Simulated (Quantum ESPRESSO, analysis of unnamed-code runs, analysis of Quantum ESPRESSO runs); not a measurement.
# U centre (hydride ion on a halide site) in KBr: local vibrational mode against experiment (Quantum ESPRESSO), part 2 of 2

Subject: U centre (hydride ion on a halide site) in KBr. Wanted: its local vibrational mode, in one set-up (PBE, GBRV 1.5 PBE, 32-site cell, PBE lattice, k: the zone centre alone, charge +1). The model is a cell of 32 host atoms with 1 Br taken out and 1 H put in. The frequencies come from force constants among the defect atom and its neighbours, with the masses of the isotopes named.

Quantum ESPRESSO 7.5; PBE, GBRV 1.5 PBE, 32-site cell, PBE lattice, k: the zone centre alone, charge +1.

So far: The structure; Relaxation, charge +1.

## Step 3: Atom K6 moved by 0.015 A along x

Force constants come from the forces after small displacements; symmetry gives the rest. One such run is shown.

This step: Quantum ESPRESSO plane-wave DFT, PBE, GBRV 1.5 PBE potentials; single point of a defect supercell.

pw.in reads:

```
&CONTROL
  calculation = 'scf'
  prefix = 'pwscf'
  outdir = './tmp'
  pseudo_dir = './pseudo'
  tprnfor = .true.
  disk_io = 'low'
/
&SYSTEM
  ibrav = 0
  nat = 32
  ntyp = 3
  ecutwfc = 45
  ecutrho = 360
  nbnd = 129
  occupations = 'smearing'
  smearing = 'fd'
  degauss = 0.00073499
  nspin = 2
  starting_magnetization(1) = 0.0556
  starting_magnetization(2) = 0.0714
  starting_magnetization(3) = 0.5
  tot_magnetization = 1
  tot_charge = 1
/
&ELECTRONS
  conv_thr = 1d-10
  electron_maxstep = 100
  mixing_beta = 0.3
/
ATOMIC_SPECIES
K     39.0983 k_pbe_v1.4.uspp.F.UPF
Br    79.9040 br_pbe_v1.4.uspp.F.UPF
H      1.0080 h_pbe_v1.4.uspp.F.UPF
CELL_PARAMETERS angstrom
  -6.6717878680    6.6717878680    6.6717878680
   6.6717878680   -6.6717878680    6.6717878680
   6.6717878680    6.6717878680   -6.6717878680
ATOMIC_POSITIONS crystal
K      0.0000000000    0.0000000000    0.0000000000
K      0.0000000000    0.2500000000    0.7500000000
[... 3 atom lines left out ...]
K      0.2356967769    0.2368209134    0.5011241365
K      0.2356967769    0.5000000000    0.2356967769
[... 2 atom lines left out ...]
K      0.5000000000    0.2356967769    0.2356967769
[... 1 atom line left out ...]
K      0.5000000000    0.7643032231    0.7643032231
[... 2 atom lines left out ...]
K      0.7643032231    0.5000000000    0.7643032231
K      0.7643032231    0.7643032231    0.5000000000
[... 1 atom line left out ...]
Br     0.0077650338    0.2538825169    0.2538825169
[... 1 atom line left out ...]
Br    -0.0077650338    0.7461174831    0.7461174831
[... 1 atom line left out ...]
Br     0.2538825169    0.2538825169    0.0077650338
[... 4 atom lines left out ...]
H      0.5000000000    0.5000000000    0.5000000000
[... 1 atom line left out ...]
Br     0.7461174831   -0.0077650338    0.7461174831
Br     0.7461174831    0.2538825169    0.5000000000
[... 1 atom line left out ...]
Br     0.7461174831    0.7461174831   -0.0077650338
K_POINTS gamma
```

Run with:

```
> OMP_NUM_THREADS=1 pw.x -in pw.in > pw.out
```

Log:

```text
[banner, memory and clock lines left out]
          URL

     gamma-point specific algorithms are used
     Message from routine setup:
     using ibrav=0 with symmetry is DISCOURAGED, use correct ibrav instead

     G-vector sticks info

     bravais-lattice index     =            0
     lattice parameter (alat)  =      21.8374  a.u.
     unit-cell volume          =    8016.4720 (a.u.)^3
     number of atoms/cell      =           32
     number of atomic types    =            3
     number of electrons       =       249.00 (up: 125.00, down: 124.00)
     number of Kohn-Sham states=          129
     kinetic-energy cutoff     =      45.0000  Ry
     charge density cutoff     =     360.0000  Ry
     scf convergence threshold =      1.0E-10
     mixing beta               =       0.3000
     number of iterations used =            8  plain     mixing
     Exchange-correlation=  SLA  PW   PBX  PBC
                           (   1   4   3   4   0   0   0)

     celldm(1)=  21.837440  celldm(2)=   0.000000  celldm(3)=   0.000000
     celldm(4)=   0.000000  celldm(5)=   0.000000  celldm(6)=   0.000000

     crystal axes: (cart. coord. in units of alat)
               a(1) = (  -0.577350   0.577350   0.577350 )
               a(2) = (   0.577350  -0.577350   0.577350 )
               a(3) = (   0.577350   0.577350  -0.577350 )

     reciprocal axes: (cart. coord. in units 2 pi/alat)
               b(1) = ( -0.000000  0.866025  0.866025 )
               b(2) = (  0.866025 -0.000000  0.866025 )
               b(3) = (  0.866025  0.866025  0.000000 )

     PseudoPot. # 1 for K  read from file:
     k_pbe_v1.4.uspp.F.UPF
     Pseudo is Ultrasoft + core correction, Zval =  9.0
     Generated by new atomic code, or converted to UPF format
     Using radial grid of  841 points,  6 beta functions with:
                l(1) =   0
                l(2) =   0
                l(3) =   1
                l(4) =   1
                l(5) =   2
                l(6) =   2
     Q(r) pseudized with  6 coefficients,  rinner =    1.500   1.500   1.500
                                                       1.500   1.500

     PseudoPot. # 2 for Br read from file:
     br_pbe_v1.4.uspp.F.UPF
     Pseudo is Ultrasoft + core correction, Zval =  7.0
     Generated by new atomic code, or converted to UPF format
     Using radial grid of  879 points,  6 beta functions with:
                l(1) =   0
                l(2) =   0
                l(3) =   1
                l(4) =   1
                l(5) =   2
                l(6) =   2
     Q(r) pseudized with  8 coefficients,  rinner =    1.100   1.100   1.100
                                                       1.100   1.100

     PseudoPot. # 3 for H  read from file:
     h_pbe_v1.4.uspp.F.UPF
     Pseudo is Ultrasoft, Zval =  1.0
     Generated by new atomic code, or converted to UPF format
     Using radial grid of  615 points,  2 beta functions with:
                l(1) =   0
                l(2) =   0
     Q(r) pseudized with  8 coefficients,  rinner =    0.700

     atomic species   valence    mass     pseudopotential
     K                 9.00    39.09830     K ( 1.00)
     Br                7.00    79.90400     Br( 1.00)
     H                 1.00     1.00800     H ( 1.00)

     Starting magnetic structure
     atomic species   magnetization
     K               0.056
     Br              0.071
     H               0.500

      2 Sym. Ops. (no inversion) found ( 1 have fractional translation)

   Cartesian axes

     site n.     atom                  positions (alat units)
         1        K      tau(   1) = (   0.0000000   0.0000000   0.0000000  )
         2        K      tau(   2) = (   0.5773503   0.2886751  -0.2886751  )
         3        K      tau(   3) = (   0.5773503   0.0000000   0.0000000  )
         4        K      tau(   4) = (   0.5773503  -0.2886751   0.2886751  )
         5        K      tau(   5) = (   0.2886751   0.5773503  -0.2886751  )
         6        K      tau(   6) = (   0.2899732   0.2886751  -0.0165159  )
         7        K      tau(   7) = (   0.2886751  -0.0165159   0.2886751  )
         8        K      tau(   8) = (   0.2886751  -0.2886751   0.5773503  )
         9        K      tau(   9) = (   0.0000000   0.5773503   0.0000000  )
        10        K      tau(  10) = (  -0.0165159   0.2886751   0.2886751  )
        11        K      tau(  11) = (   0.0000000   0.0000000   0.5773503  )
        12        K      tau(  12) = (   0.5938662   0.2886751   0.2886751  )
        13        K      tau(  13) = (  -0.2886751   0.5773503   0.2886751  )
        14        K      tau(  14) = (  -0.2886751   0.2886751   0.5773503  )
        15        K      tau(  15) = (   0.2886751   0.5938662   0.2886751  )
        16        K      tau(  16) = (   0.2886751   0.2886751   0.5938662  )
        17        Br     tau(  17) = (   0.2886751   0.2886751  -0.2886751  )
        18        Br     tau(  18) = (   0.2886751   0.0044831   0.0044831  )
        19        Br     tau(  19) = (   0.2886751  -0.2886751   0.2886751  )
        20        Br     tau(  20) = (   0.8660254  -0.0044831  -0.0044831  )
        21        Br     tau(  21) = (   0.0044831   0.2886751   0.0044831  )
        22        Br     tau(  22) = (   0.0044831   0.0044831   0.2886751  )
[...]
iteration # 10     ecut=    45.00 Ry     beta= 0.30
[...]
total energy              =   -1619.74935651 Ry
     estimated scf accuracy    <       0.00010583 Ry

     total magnetization       =     1.00 Bohr mag/cell
     absolute magnetization    =     1.02 Bohr mag/cell

[...]
total energy              =   -1619.74939785 Ry
[...]
iteration # 17     ecut=    45.00 Ry     beta= 0.30
     Davidson diagonalization with overlap
     ethr =  1.22E-11,  avg # of iterations = 10.0

     total energy              =   -1619.74939809 Ry
     estimated scf accuracy    <       0.00000003 Ry

     total magnetization       =     1.00 Bohr mag/cell
     absolute magnetization    =     1.02 Bohr mag/cell

     iteration # 18     ecut=    45.00 Ry     beta= 0.30
     Davidson diagonalization with overlap
     ethr =  1.10E-11,  avg # of iterations =  4.5

     total energy              =   -1619.74939818 Ry
     estimated scf accuracy    <          2.1E-09 Ry

     total magnetization       =     1.00 Bohr mag/cell
     absolute magnetization    =     1.02 Bohr mag/cell

     iteration # 19     ecut=    45.00 Ry     beta= 0.30
     Davidson diagonalization with overlap
     ethr =  8.45E-13,  avg # of iterations =  8.5

     total energy              =   -1619.74939821 Ry
     estimated scf accuracy    <          5.5E-09 Ry

     total magnetization       =     1.00 Bohr mag/cell
     absolute magnetization    =     1.02 Bohr mag/cell

     iteration # 20     ecut=    45.00 Ry     beta= 0.30
     Davidson diagonalization with overlap
     ethr =  8.45E-13,  avg # of iterations =  2.0

     total energy              =   -1619.74939822 Ry
     estimated scf accuracy    <          2.7E-09 Ry

     total magnetization       =     1.00 Bohr mag/cell
     absolute magnetization    =     1.02 Bohr mag/cell

     iteration # 21     ecut=    45.00 Ry     beta= 0.30
     Davidson diagonalization with overlap
     ethr =  8.45E-13,  avg # of iterations =  6.5

     Magnetic moment per site  (integrated on atomic sphere of radius R)
     atom   1 (R=0.112)  charge=  7.8437  magn= -0.0000
     atom   2 (R=0.112)  charge=  7.8358  magn=  0.0001
     atom   3 (R=0.112)  charge=  7.8436  magn= -0.0000
     atom   4 (R=0.112)  charge=  7.8357  magn=  0.0001
     atom   5 (R=0.112)  charge=  7.8358  magn=  0.0001
     atom   6 (R=0.112)  charge=  7.8531  magn=  0.0007
     atom   7 (R=0.112)  charge=  7.8530  magn=  0.0007
     atom   8 (R=0.112)  charge=  7.8358  magn=  0.0001
     atom   9 (R=0.112)  charge=  7.8437  magn= -0.0000
     atom  10 (R=0.112)  charge=  7.8530  magn=  0.0007
[...]
atom  28 (R=0.112)  charge=  6.2007  magn=  0.0015
     atom  29 (R=0.112)  charge=  6.2006  magn=  0.0015
     atom  30 (R=0.112)  charge=  6.2007  magn=  0.0015
     atom  31 (R=0.112)  charge=  6.2007  magn=  0.0015
     atom  32 (R=0.112)  charge=  6.2007  magn=  0.0015

     End of self-consistent calculation

 ------ SPIN UP ------------

          k = 0.0000 0.0000 0.0000 ( 20414 PWs)   bands (ev):

   -27.2079 -27.2062 -27.2057 -27.2057 -27.2054 -27.2037 -27.0973 -27.0955
   -27.0949 -27.0949 -27.0942 -27.0928 -26.9174 -26.9174 -26.9139 -26.9138
   -11.7358 -11.7357 -11.6399 -11.5524 -11.5507 -11.5506 -11.5403 -11.5379
   -11.5358 -11.5297 -11.5279 -11.5244 -11.4071 -11.3383 -11.3382 -10.7777
   -10.7776 -10.7776 -10.6905 -10.6904 -10.6904 -10.6885 -10.6885 -10.6721
   -10.6720 -10.6718 -10.6552 -10.6550 -10.6548 -10.6398 -10.6392 -10.6391
   -10.6391 -10.5992 -10.5991 -10.5991 -10.5809 -10.5809 -10.5808 -10.5767
   -10.5409 -10.5408 -10.5407 -10.5405 -10.5405 -10.5404 -10.4313 -10.4308
   -10.4299 -10.4299 -10.4299 -10.4256 -10.4256 -10.4254 -10.4231 -10.4128
   -10.4128 -10.2977 -10.2968 -10.2960 -10.2865 -10.2855 -10.2843  -2.4039
[...]
6.4555

 ------ SPIN DOWN ----------

          k = 0.0000 0.0000 0.0000 ( 20414 PWs)   bands (ev):

[...]
-0.0168  -0.0144  -0.0121   0.0968   0.0981   0.0994   0.3415   0.3422
     0.3429   0.4044   0.4153   0.4154   0.4155   0.4385   0.4389   0.4391
     0.4585   0.4593   0.4602   0.4646   0.4646   0.4648   0.4968   0.4968
     0.5062   0.5250   0.5254   0.5375   0.5377   0.5381   0.5589   0.5611
     0.5633   0.7728   0.7730   0.7732   3.5679   5.4237   6.6974   6.6987
     6.7001

     the spin up/dw Fermi energies are     2.5366    2.5366 ev

!    total energy              =   -1619.74939823 Ry
     estimated scf accuracy    <          9.6E-11 Ry
     smearing contrib. (-TS)   =       0.00000000 Ry
     internal energy E=F+TS    =   -1619.74939823 Ry

     The total energy is F=E-TS. E is the sum of the following terms:
     one-electron contribution =    -518.42729555 Ry
     hartree contribution      =     328.23155721 Ry
     xc contribution           =    -538.34045265 Ry
     ewald contribution        =    -891.21320723 Ry

     total magnetization       =     1.00 Bohr mag/cell
     absolute magnetization    =     1.02 Bohr mag/cell

     convergence has been achieved in  21 iterations

     Forces acting on atoms (cartesian axes, Ry/au):

     atom    1 type  1   force =     0.00002447    0.00007844   -0.00000099
     atom    2 type  1   force =     0.00003517   -0.00000000   -0.00008767
     atom    3 type  1   force =     0.00002529   -0.00007860    0.00000073
     atom    4 type  1   force =     0.00003385   -0.00000000    0.00008632
     atom    5 type  1   force =    -0.00000977    0.00000007    0.00000039
     atom    6 type  1   force =    -0.00095134    0.00000000   -0.00020441
     atom    7 type  1   force =    -0.00000595   -0.00020215    0.00000009
     atom    8 type  1   force =     0.00010062    0.00000000   -0.00000046
     atom    9 type  1   force =     0.00002447   -0.00007844   -0.00000099
     atom   10 type  1   force =    -0.00017807    0.00000000   -0.00006908
[...]
atom   28 type  2   force =    -0.00002423   -0.00001197    0.00001203
     atom   29 type  2   force =     0.00001238   -0.00000000    0.00000828
     atom   30 type  2   force =    -0.00002136    0.00005004    0.00003332
     atom   31 type  2   force =    -0.00001116   -0.00000000    0.00001537
     atom   32 type  2   force =     0.00000230   -0.00002664   -0.00003308

     Total force =     0.001207     Total SCF correction =     0.000027
```

The run converged, but on settings that a careful run would not use, so its numbers are not the defect's.

## Step 4: Local vibrational modes

Analysis of the runs above: force constants by central differences of Quantum ESPRESSO plane-wave DFT, PBE, GBRV 1.5 PBE potentials forces among the atoms nearest to a defect, the others at rest.

The run converged, but on settings that a careful run would not use, so its numbers are not the defect's.

## Step 5: Outcome

This set-up is not sound: charge +1 in place of +0. For the record: Threefold local mode of H-: computed 125 cm⁻¹, measured 444 cm⁻¹; 319 cm⁻¹ (72 %) below the measurement. Threefold local mode of D-: computed 80 cm⁻¹, measured 318 cm⁻¹; 238 cm⁻¹ (75 %) below the measurement.

[Logs are printed without paths, hosts, clocks, repeated set-up lines and the standing remarks that a program may print on its own settings, such as how far it seeks lower states.]

[Hosts, paths, dates, database ids (printed as entryN), source tags and the programs' standing remarks are cut or masked in the printed files.]

[For some hosts the program warned that the k-mesh of the response run may be too coarse for force constants and the static dielectric constant; such warnings are not shown here.]
